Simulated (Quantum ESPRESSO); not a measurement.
# Ru (P6_3/mmc): phonons against volume, part 3 of 7

Wanted: mode Grüneisen parameters of Ru and a free-energy fit over volumes.

Measurements to reproduce:
- volume expansion coefficient 22 1e-6/K near room temperature (given in “Thermal equation of state of ruthenium characterized by resistively heated diamond anvil cell”, 2019, pmc:6783540)

Quantum ESPRESSO 7.5; DFT PBEsol, scalar-relativistic, plane waves, GBRV ultrasoft pseudopotentials.

So far. Step 2 (Probe on a coarse mesh): The start is under -6.4 GPa at this level and looks like a metal on this mesh. Step 3 (Relaxation): After the last step pw.x solved the final cell once more on a basis chosen for it, which moves the energy without moving the atoms.

**4. Ground state at this cell**

A tight ground state at this cell gives the energy and pressure of this member.

File scf.in:

```
&CONTROL
  calculation = 'scf'
  prefix      = 'x'
  outdir      = './tmp'
  pseudo_dir  = './pseudo'
  tprnfor     = .true.
  tstress     = .true.
/
&SYSTEM
  ibrav       = 0
  nat         = 2
  ntyp        = 1
  ecutwfc     = 40.0
  ecutrho     = 240.0
  occupations = 'smearing'
  smearing    = 'mv'
  degauss     = 0.02
/
&ELECTRONS
  conv_thr         = 1.0d-12
  mixing_beta      = 0.7
  electron_maxstep = 100
/
ATOMIC_SPECIES
 Ru    101.0700  Ru.upf
CELL_PARAMETERS angstrom
     2.688807084    0.000000000    0.000000000
    -1.344403542    2.328575241    0.000000000
     0.000000000    0.000000000    4.247702117
ATOMIC_POSITIONS crystal
 Ru     0.333333333   0.666666667   0.250000000
 Ru     0.666666667   0.333333333   0.750000000
K_POINTS automatic
 16 16 8 0 0 0
```

Started as:

```sh
$ OMP_NUM_THREADS=1 mpirun -n 8 pw.x -nk 8 -in scf.in > scf.out
```

Log:

```text
[banner, memory and clock lines left out]
Program PWSCF v.7.5

     Message from routine setup:
     using ibrav=0 with symmetry is DISCOURAGED, use correct ibrav instead

     G-vector sticks info

     bravais-lattice index     =            0
     lattice parameter (alat)  =       5.0811  a.u.
     unit-cell volume          =     179.4736 (a.u.)^3
     number of atoms/cell      =            2
     number of atomic types    =            1
     number of electrons       =        32.00
     number of Kohn-Sham states=           20
     kinetic-energy cutoff     =      40.0000  Ry
     charge density cutoff     =     240.0000  Ry
     scf convergence threshold =      1.0E-12
     mixing beta               =       0.7000
     number of iterations used =            8  plain     mixing
     Exchange-correlation= SLA  PW   PSX  PSC
                           (   1   4  10   8   0   0   0)

     celldm(1)=   5.081109  celldm(2)=   0.000000  celldm(3)=   0.000000
     celldm(4)=   0.000000  celldm(5)=   0.000000  celldm(6)=   0.000000

     crystal axes: (cart. coord. in units of alat)
               a(1) = (   1.000000   0.000000   0.000000 )
               a(2) = (  -0.500000   0.866025   0.000000 )
               a(3) = (   0.000000   0.000000   1.579772 )

     reciprocal axes: (cart. coord. in units 2 pi/alat)
               b(1) = (  1.000000  0.577350 -0.000000 )
               b(2) = (  0.000000  1.154701  0.000000 )
               b(3) = (  0.000000 -0.000000  0.633003 )

     PseudoPot. # 1 for Ru read from file:
     ./pseudo/Ru.upf
     Pseudo is Ultrasoft + core correction, Zval = 16.0
     Using radial grid of  967 points,  6 beta functions with:
                l(1) =   0
                l(2) =   0
                l(3) =   1
                l(4) =   1
                l(5) =   2
                l(6) =   2
     Q(r) pseudized with  8 coefficients,  rinner =    1.300   1.300   1.300
                                                       1.300   1.300

     atomic species   valence    mass     pseudopotential
     Ru               16.00   101.07000     Ru( 1.00)

     24 Sym. Ops., with inversion, found (12 have fractional translation)

   Cartesian axes

     site n.     atom                  positions (alat units)
         1        Ru     tau(   1) = (  -0.0000000   0.5773503   0.3949430  )
         2        Ru     tau(   2) = (   0.5000000   0.2886751   1.1848290  )

     number of k points=   150  Marzari-Vanderbilt smearing, width (Ry)=  0.0200

     Number of k-points >= 100: set verbosity='high' to print them.

     Dense  grid:    11307 G-vectors     FFT dimensions: (  25,  25,  40)

     Smooth grid:     6099 G-vectors     FFT dimensions: (  24,  24,  36)

     Initial potential from superposition of free atoms

     starting charge      30.0000, renormalised to      32.0000

     negative rho (up, down):  1.541E-01 0.000E+00
     Starting wfcs are   26 randomized atomic wfcs

     per-process dynamical memory:    17.8 Mb

     Self-consistent Calculation

     iteration #  1     ecut=    40.00 Ry     beta= 0.70
     Davidson diagonalization with overlap
     ethr =  1.00E-02,  avg # of iterations =  2.0

     negative rho (up, down):  1.510E-01 0.000E+00

     total energy              =    -387.64293484 Ry
     estimated scf accuracy    <       2.38445134 Ry

     iteration #  2     ecut=    40.00 Ry     beta= 0.70
     Davidson diagonalization with overlap
     ethr =  7.45E-03,  avg # of iterations =  2.0

     negative rho (up, down):  1.525E-01 0.000E+00

     total energy              =    -388.34763907 Ry
     estimated scf accuracy    <       0.68007609 Ry

     iteration #  3     ecut=    40.00 Ry     beta= 0.70
     Davidson diagonalization with overlap
     ethr =  2.13E-03,  avg # of iterations =  2.0

     negative rho (up, down):  1.514E-01 0.000E+00

     total energy              =    -388.49374280 Ry
     estimated scf accuracy    <       0.00065586 Ry

     iteration #  4     ecut=    40.00 Ry     beta= 0.70
     Davidson diagonalization with overlap
     ethr =  2.05E-06,  avg # of iterations =  3.2

     negative rho (up, down):  1.515E-01 0.000E+00

     total energy              =    -388.49403956 Ry
     estimated scf accuracy    <       0.00001734 Ry

     iteration #  5     ecut=    40.00 Ry     beta= 0.70
     Davidson diagonalization with overlap
     ethr =  5.42E-08,  avg # of iterations =  3.0

     negative rho (up, down):  1.515E-01 0.000E+00

     total energy              =    -388.49404250 Ry
     estimated scf accuracy    <       0.00000167 Ry

     iteration #  6     ecut=    40.00 Ry     beta= 0.70
     Davidson diagonalization with overlap
     ethr =  5.21E-09,  avg # of iterations =  2.3

     negative rho (up, down):  1.515E-01 0.000E+00

     total energy              =    -388.49404311 Ry
     estimated scf accuracy    <       0.00000045 Ry

     iteration #  7     ecut=    40.00 Ry     beta= 0.70
     Davidson diagonalization with overlap
     ethr =  1.39E-09,  avg # of iterations =  2.0

     negative rho (up, down):  1.515E-01 0.000E+00

     total energy              =    -388.49404314 Ry
     estimated scf accuracy    <       0.00000003 Ry

     iteration #  8     ecut=    40.00 Ry     beta= 0.70
     Davidson diagonalization with overlap
     ethr =  1.05E-10,  avg # of iterations =  2.1

     negative rho (up, down):  1.515E-01 0.000E+00

     total energy              =    -388.49404315 Ry
     estimated scf accuracy    <          1.2E-09 Ry

     iteration #  9     ecut=    40.00 Ry     beta= 0.70
     Davidson diagonalization with overlap
     ethr =  3.64E-12,  avg # of iterations =  2.1

     negative rho (up, down):  1.515E-01 0.000E+00

     total energy              =    -388.49404315 Ry
     estimated scf accuracy    <          2.4E-10 Ry

     iteration # 10     ecut=    40.00 Ry     beta= 0.70
     Davidson diagonalization with overlap
     ethr =  7.66E-13,  avg # of iterations =  2.0

     negative rho (up, down):  1.515E-01 0.000E+00

     total energy              =    -388.49404315 Ry
     estimated scf accuracy    <          2.3E-11 Ry

     iteration # 11     ecut=    40.00 Ry     beta= 0.70
     Davidson diagonalization with overlap
     ethr =  1.00E-13,  avg # of iterations =  2.1

     negative rho (up, down):  1.515E-01 0.000E+00

     End of self-consistent calculation

     Number of k-points >= 100: set verbosity='high' to print the bands.

     the Fermi energy is    24.2508 ev

!    total energy              =    -388.49404315 Ry
     estimated scf accuracy    <          2.6E-15 Ry
     smearing contrib. (-TS)   =       0.00017968 Ry
     internal energy E=F+TS    =    -388.49422282 Ry

     The total energy is F=E-TS. E is the sum of the following terms:
     one-electron contribution =     -61.86070377 Ry
     hartree contribution      =      55.19540968 Ry
     xc contribution           =     -51.58765864 Ry
     ewald contribution        =    -330.24127010 Ry

     convergence has been achieved in  11 iterations

     negative rho (up, down):  1.515E-01 0.000E+00

     Forces acting on atoms (cartesian axes, Ry/au):

     atom    1 type  1   force =    -0.00000000   -0.00000000    0.00000000
     atom    2 type  1   force =     0.00000000   -0.00000000    0.00000000

     Total force =     0.000000     Total SCF correction =     0.000000

     Computing stress (Cartesian axis) and pressure

     negative rho (up, down):  1.515E-01 0.000E+00
          total   stress  (Ry/bohr**3)                   (kbar)     P=       -0.11
   0.00001904   0.00000000   0.00000000            2.80        0.00        0.00
   0.00000000   0.00001904   0.00000000            0.00        2.80        0.00
   0.00000000   0.00000000  -0.00004023            0.00        0.00       -5.92

     XML data file, charge density, pseudopotentials, collected wavefunctions
```

Wall time 6.8 s (8 MPI ranks of Intel Xeon 6975P-C (Granite Rapids), shared host).

Numbers from this step:

* pressure: -0.01067 GPa

On a basis chosen for the relaxed cell the pressure is -0.011 GPa, small enough for phonons.

(Part 3 of 7 ends here.)

[Logs are printed without paths, hosts, clocks, repeated set-up lines and the standing remarks that a program may print on its own settings, such as how far it seeks lower states.]

[Hosts, paths, dates, database ids (printed as entryN), source tags and the programs' standing remarks are cut or masked in the printed files.]

[A step with changed settings may run another functional than the one named; its input shows which.]

[Pressures of single members of a volume series are the stress at the run's cutoff; with an incomplete basis they can lie off −dE/dV of the same runs, and they are not shown converged.]
